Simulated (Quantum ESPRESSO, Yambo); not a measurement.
An input for Yambo 5.3.0 (Si3NiP4 (I-42m)):

```
HF_and_locXC
gw0
dyson
ppa
em1d
rim_cut
RandQpts= 1000000
RandGvec= 1 RL
EXXRLvcs= 90 Ry
VXCRLvcs= 360 Ry
Chimod= "HARTREE"
% BndsRnXp
 1 | 92 |
%
NGsBlkXp= 3.5 Ry
% LongDrXp
 1 | 1 | 1 |
%
% GbndRnge
 1 | 92 |
%
DysSolver= "n"
ExtendOut
PPAPntXp= 27.21138 eV
% QPkrange
 1 | 1 | 24 | 27 |
 13 | 13 | 24 | 27 |
%
```

```sh
OMP_NUM_THREADS=2 mpirun -n 4 yambo -F gw8.in -J gw8 -C gw8 > gw8.log
```

The stored states that it reads are on a 4×4×4 mesh. Symmetry: I-42m, No. 121, tetragonal system. The conventional cell has a = 5.160 Å, b = 5.160 Å, c = 10.350 Å, α = 90.00°, β = 90.00°, γ = 90.00°. Nearest to Si lie 4 P at 2.24 Å. Nearest to Si lie 4 P at 2.28 Å. Nearest to Ni lie 4 P at 2.16 Å. Nearest to P lie 1 Ni at 2.16 Å and 3 Si at 2.24 to 2.28 Å. Farther neighbours are not listed.

Estimate wall time and host memory on 4 MPI ranks of Arm Neoverse V2, shared host.

It took 4.1 min; on shared hardware allow 2 min to 8.1 min. Peak host memory was 7.0 GiB.

The screening grows as filled bands × empty bands × pairs of k points, times the square of the screening basis for the matrix.

[Paths, hosts, dates, memory and timing lines, banners, echoed tables and standing remarks are left out of the program output.]

[Logs are printed without paths, hosts, clocks, repeated set-up lines and the standing remarks that a program may print on its own settings, such as how far it seeks lower states.]

[Runs of the session that timed out or met a known fault of the program may be left out.]

[Hosts, paths, dates, database ids (printed as entryN), source tags and the programs' standing remarks are cut or masked in the printed files.]

[This study's Quantum ESPRESSO runs used version 7.5.]
